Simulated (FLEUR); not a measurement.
# TbTe: cost and accuracy of the basis cutoff, part 4 of 4

Two starts of TbTe are run at each rung of the basis cutoff. Which rung is enough?

FLEUR MaX-R8.1; LDA (VWN) with U = 5.5 eV, J = 0.7 eV on Tb f; all-electron FLAPW, Dirac cores, scalar-relativistic bands.

So far, largest spin moment in the muffin-tin sphere (μB): step 2 (rung 1 (Kmax 2.16 1/bohr), start ferro +) 5.38; step 7 (rung 3 (Kmax 3.24 1/bohr), start antiferro q=(0,1/2,1/2) +-) 5.96; step 8 (rung 4 (Kmax 3.78 1/bohr), start ferro +) 5.97; step 9 (rung 4 (Kmax 3.78 1/bohr), start antiferro q=(0,1/2,1/2) +-) 5.97; step 10 (rung 5 (Kmax 4.32 1/bohr), start ferro +) 5.97.

**11. Rung 5 (Kmax 4.32 1/bohr), start antiferro q=(0,1/2,1/2) +-**

The k list default-1 (kpts.xml, not shown) is a Γ-centred 6×3×6 mesh.

Contents of inp.xml:

```
<?xml version="1.0" encoding="UTF-8" standalone="no"?>
<fleurInput fleurInputVersion="0.39">
   <comment>
      TbTe
   </comment>
   <calculationSetup>
      <cutoffs Kmax="4.32" Gmax="13.0" GmaxXC="13.0" numbands="0"/>
      <scfLoop itmax="130" minDistance="0.0001" maxIterBroyd="25" imix="Anderson" alpha="0.05" precondParam="0.0" spinf="2.0" sdNocoIR="T"/>
      <coreElectrons ctail="T" frcor="F" kcrel="0" coretail_lmax="0"/>
      <xcFunctional name="vwn" relativisticCorrections="F"/>
      <magnetism jspins="2"/>
      <soc l_soc="F" theta="0.0" phi="0.0" spav="F"/>
      <expertModes spex="0" secvar="F"/>
      <geometryOptimization l_f="F" forcealpha="1.0" forcemix="BFGS" epsdisp="0.00001" epsforce="0.00001"/>
      <ldaU l_linMix="F" mixParam="0.05" spinf="1.0"/>
   </calculationSetup>
   <cell>
      <bzIntegration valenceElectrons="70.0" mode="hist" fermiSmearingEnergy="0.00183747">
         <kPointListSelection listName="default-1"/>
         <xi:include xmlns:xi="http://www.w3.org/2001/XInclude" href="kpts.xml"> </xi:include>
      </bzIntegration>
      <xi:include xmlns:xi="http://www.w3.org/2001/XInclude" href="sym.xml"> </xi:include>
      <bulkLattice scale="1.0">
         <bravaisMatrix>
            <row-1>    0.0000000000000000     5.7731133106529997     5.7731133106529997</row-1>
            <row-2>   11.5462266213059994     0.0000000000000000    11.5462266213059994</row-2>
            <row-3>   11.5462266213059994     5.7731133106529997     5.7731133106529997</row-3>
         </bravaisMatrix>
      </bulkLattice>
   </cell>
   <atomSpecies>
      <species name="Terbium (T6.000" element="Tb" atomicNumber="65">
         <mtSphere radius="2.8" gridPoints="925" logIncrement="0.014"/>
         <atomicCutoffs lmax="10" lnonsphr="8"/>
         <electronConfig flipSpins="F">
            <coreConfig>(1s1/2) (2s1/2) (2p1/2) (2p3/2) (3s1/2) (3p1/2) (3p3/2) (4s1/2) (3d3/2) (3d5/2) (4p1/2) (4p3/2) (4d3/2) (4d5/2)</coreConfig>
            <valenceConfig>(5s1/2) (5p1/2) (5p3/2) (6s1/2) (4f5/2) (4f7/2)</valenceConfig>
            <stateOccupation state="(4f5/2)" spinUp="3.0" spinDown="0.8571428571429"/>
            <stateOccupation state="(4f7/2)" spinUp="4.0" spinDown="1.1428571428571"/>
         </electronConfig>
         <energyParameters s="6" p="6" d="5" f="4"/>
         <ldaU l="3" U="5.5" J="0.7" l_amf="F"/>
         <lo type="SCLO" l="0" n="5" eDeriv="0"/>
         <lo type="SCLO" l="1" n="5" eDeriv="0"/>
      </species>
      <species name="Terbium (T-6.000" element="Tb" atomicNumber="65">
         <mtSphere radius="2.8" gridPoints="925" logIncrement="0.014"/>
         <atomicCutoffs lmax="10" lnonsphr="8"/>
         <electronConfig flipSpins="F">
            <coreConfig>(1s1/2) (2s1/2) (2p1/2) (2p3/2) (3s1/2) (3p1/2) (3p3/2) (4s1/2) (3d3/2) (3d5/2) (4p1/2) (4p3/2) (4d3/2) (4d5/2)</coreConfig>
            <valenceConfig>(5s1/2) (5p1/2) (5p3/2) (6s1/2) (4f5/2) (4f7/2)</valenceConfig>
            <stateOccupation state="(4f5/2)" spinUp="0.8571428571429" spinDown="3.0"/>
            <stateOccupation state="(4f7/2)" spinUp="1.1428571428571" spinDown="4.0"/>
         </electronConfig>
         <energyParameters s="6" p="6" d="5" f="4"/>
         <ldaU l="3" U="5.5" J="0.7" l_amf="F"/>
         <lo type="SCLO" l="0" n="5" eDeriv="0"/>
         <lo type="SCLO" l="1" n="5" eDeriv="0"/>
      </species>
      <species name="Tellurium (Te)" element="Te" atomicNumber="52">
         <mtSphere radius="2.8" gridPoints="925" logIncrement="0.014"/>
         <atomicCutoffs lmax="10" lnonsphr="8"/>
         <electronConfig flipSpins="F">
            <coreConfig>(1s1/2) (2s1/2) (2p1/2) (2p3/2) (3s1/2) (3p1/2) (3p3/2) (4s1/2) (3d3/2) (3d5/2) (4p1/2) (4p3/2)</coreConfig>
            <valenceConfig>(5s1/2) (4d3/2) (4d5/2) (5p1/2) (5p3/2)</valenceConfig>
            <stateOccupation state="(5p1/2)" spinUp="0.666667" spinDown="0.666667"/>
            <stateOccupation state="(5p3/2)" spinUp="1.333333" spinDown="1.333333"/>
         </electronConfig>
         <energyParameters s="5" p="5" d="5" f="4"/>
         <lo type="SCLO" l="2" n="4" eDeriv="0"/>
      </species>
   </atomSpecies>
   <atomGroups>
      <atomGroup species="Terbium (T6.000">
         <relPos label="                   1">.0000000000 .0000000000 .0000000000</relPos>
         <force calculate="T" relaxXYZ="TTT"/>
      </atomGroup>
      <atomGroup species="Terbium (T-6.000">
         <relPos label="                   2">.0000000000 1.000/2.000 .0000000000</relPos>
         <force calculate="T" relaxXYZ="TTT"/>
      </atomGroup>
      <atomGroup species="Tellurium (Te)">
         <relPos label="                   3">1.000/2.000 .0000000000 1.000/2.000</relPos>
         <force calculate="T" relaxXYZ="TTT"/>
      </atomGroup>
      <atomGroup species="Tellurium (Te)">
         <relPos label="                   4">1.000/2.000 1.000/2.000 1.000/2.000</relPos>
         <force calculate="T" relaxXYZ="TTT"/>
      </atomGroup>
   </atomGroups>
   <output dos="F" band="F" slice="F">
      <bandDOS minEnergy="-.5*Htr" maxEnergy="0.5*Htr" sigma="0.015" storeEVData="T"/>
      <plotting iplot="0" polar="F">
         <plot TwoD="T" vec1="  1.0  0.0  0.0" vec2="  0.0  1.0  0.0" vec3="  0.0  0.0  1.0" zero="  0.0  0.0  0.0" file="plot"/>
      </plotting>
      <moessbauerParams electricFieldGradient="F" isomerShift="F" coreHyperfine="F" valenceHyperfine="F"/>
   </output>
</fleurInput>
```

Contents of crystal.txt:

```
TbTe
&input film=F cartesian=F /
0.00000000000  3.05500000000  3.05500000000
6.11000000000  0.00000000000  6.11000000000
6.11000000000  3.05500000000  3.05500000000
1.8897261246
1.0 1.0 1.0

4
65 0.00000000000  0.00000000000  0.00000000000 : 6.000
65 0.00000000000  0.50000000000  0.00000000000 : -6.000
52 0.50000000000  0.00000000000  0.50000000000
52 0.50000000000  0.50000000000  0.50000000000

&kpt div1=6 div2=3 div3=6 gamma=T /
```

On the command line:

```console
> OMP_NUM_THREADS=1 inpgen -f crystal.txt > inpgen.log  # inp.xml is then edited as shown
> OMP_NUM_THREADS=1 mpirun -n 4 fleur_MPI > fleur.log
```

Output:

```text
[banner, memory and clock lines left out]
Welcome to FLEUR        (www.flapw.de)
      MaX-Release 8.1          (www.max-centre.eu)

 ========== k-point set info ==========
 Selected k-point list: default-1
 k-point list type: mesh
 0 x 0 x 0
 Number of k points: 36

 [... set-up left out ...]
 Iteration:     1   Distance:      33.99462248 me/bohr^3
 Iteration:     2   Distance:      30.64365332 me/bohr^3
 Iteration:     3   Distance:      30.17117218 me/bohr^3
 Iteration:     4   Distance:      23.91148927 me/bohr^3
 Iteration:     5   Distance:      21.71293071 me/bohr^3
[...]
[... left out ...]
            <freeEnergy value="-37005.6187157949"/>
            <extrapolationTo0K value="-37005.6182684826"/>
         </totalEnergy>
         [... left out ...]
         <ldaUDensityMatrixConvergence>
            <distance spin="1" distance="0.000006"/>
            <distance spin="2" distance="0.000006"/>
         </ldaUDensityMatrixConvergence>
         <densityConvergence units="me/bohr^3">
            <chargeDensity spin="1" distance="0.0000398122"/>
            <chargeDensity spin="2" distance="0.0000349061"/>
            <overallChargeDensity distance="0.0000536560"/>
            <spinDensity distance="0.0000522296"/>
         </densityConvergence>
      </iteration>
```

It took 5.9 min on 4 MPI ranks of Intel Xeon Platinum 8488C (Sapphire Rapids), shared host; peak memory 0.79 GiB.

Read from the output:

| Quantity | Value |
| --- | --- |
| free energy | -1006974.1841 eV |
| program's band gap on this mesh (in a metal only a level spacing) | 0 eV |
| magnetization | 0 μB |
| final state | antiferromagnetic |
| largest moment | 5.976 μB |

This start lies -7.9 meV a seeded atom from the first, a change of -0.0 meV since rung 4; its largest moment is 5.98 μB.

**12. Side by side**

Ladder, by row:

| rung | Kmax (1/bohr) | state from the first start | state from the second start | second less first (meV a seeded atom) | moment, first (μB) | moment, second (μB) | CPU time (s), all starts |
| --- | --- | --- | --- | --- | --- | --- | --- |
| 1 | 2.16 | ferromagnetic | antiferromagnetic | -45.94 | 5.376 | 5.376 | 341.8 |
| 2 | 2.7 | ferromagnetic | antiferromagnetic | -4.317 | 5.873 | 5.887 | 672.9 |
| 3 | 3.24 | ferromagnetic | antiferromagnetic | -8.05 | 5.949 | 5.957 | 654.1 |
| 4 | 3.78 | ferromagnetic | antiferromagnetic | -7.841 | 5.965 | 5.972 | 865.7 |
| 5 | 4.32 | ferromagnetic | antiferromagnetic | -7.864 | 5.969 | 5.976 | 1541 |

**13. Results**

| Item | Value |
| --- | --- |
| range of the moment in the table, second start | 5.38 to 5.98 μB |
| range of CPU time | 5.7 min to 26 min |
| range of the energy difference | -45.9 to -4.32 meV a seeded atom |
| first rung from which all stay within 2 meV of the last, moments within 0.06 μB | 3 |

In words: From rung 3 on the result stays within 0.19 meV of the last rung, inside the margin of 2 meV (5 % of the last value, 2 meV at least; moments within 0.06 μB), at 42 % of the last rung's cost. The second start ends lower on every rung, so the sign of the difference is steady; whether functional and cell give the true order is another matter. Differences are of free energies, so a wide smearing enters them. Open f shells have many stationary orbital fillings, so the state need not be the lowest, and spin-only moments miss the orbital part.

[Logs and program files are shortened in this print: banners, set-up blocks, solver, clock and traceback lines can be left out without a mark of their own.]

[Logs are printed without paths, hosts, clocks, repeated set-up lines and the standing remarks that a program may print on its own settings, such as how far it seeks lower states.]

[Hosts, paths, dates, database ids (printed as entryN), source tags and the programs' standing remarks are cut or masked in the printed files.]

[Where a cell is said to come from a database of computed structures, the database is the Materials Project.]
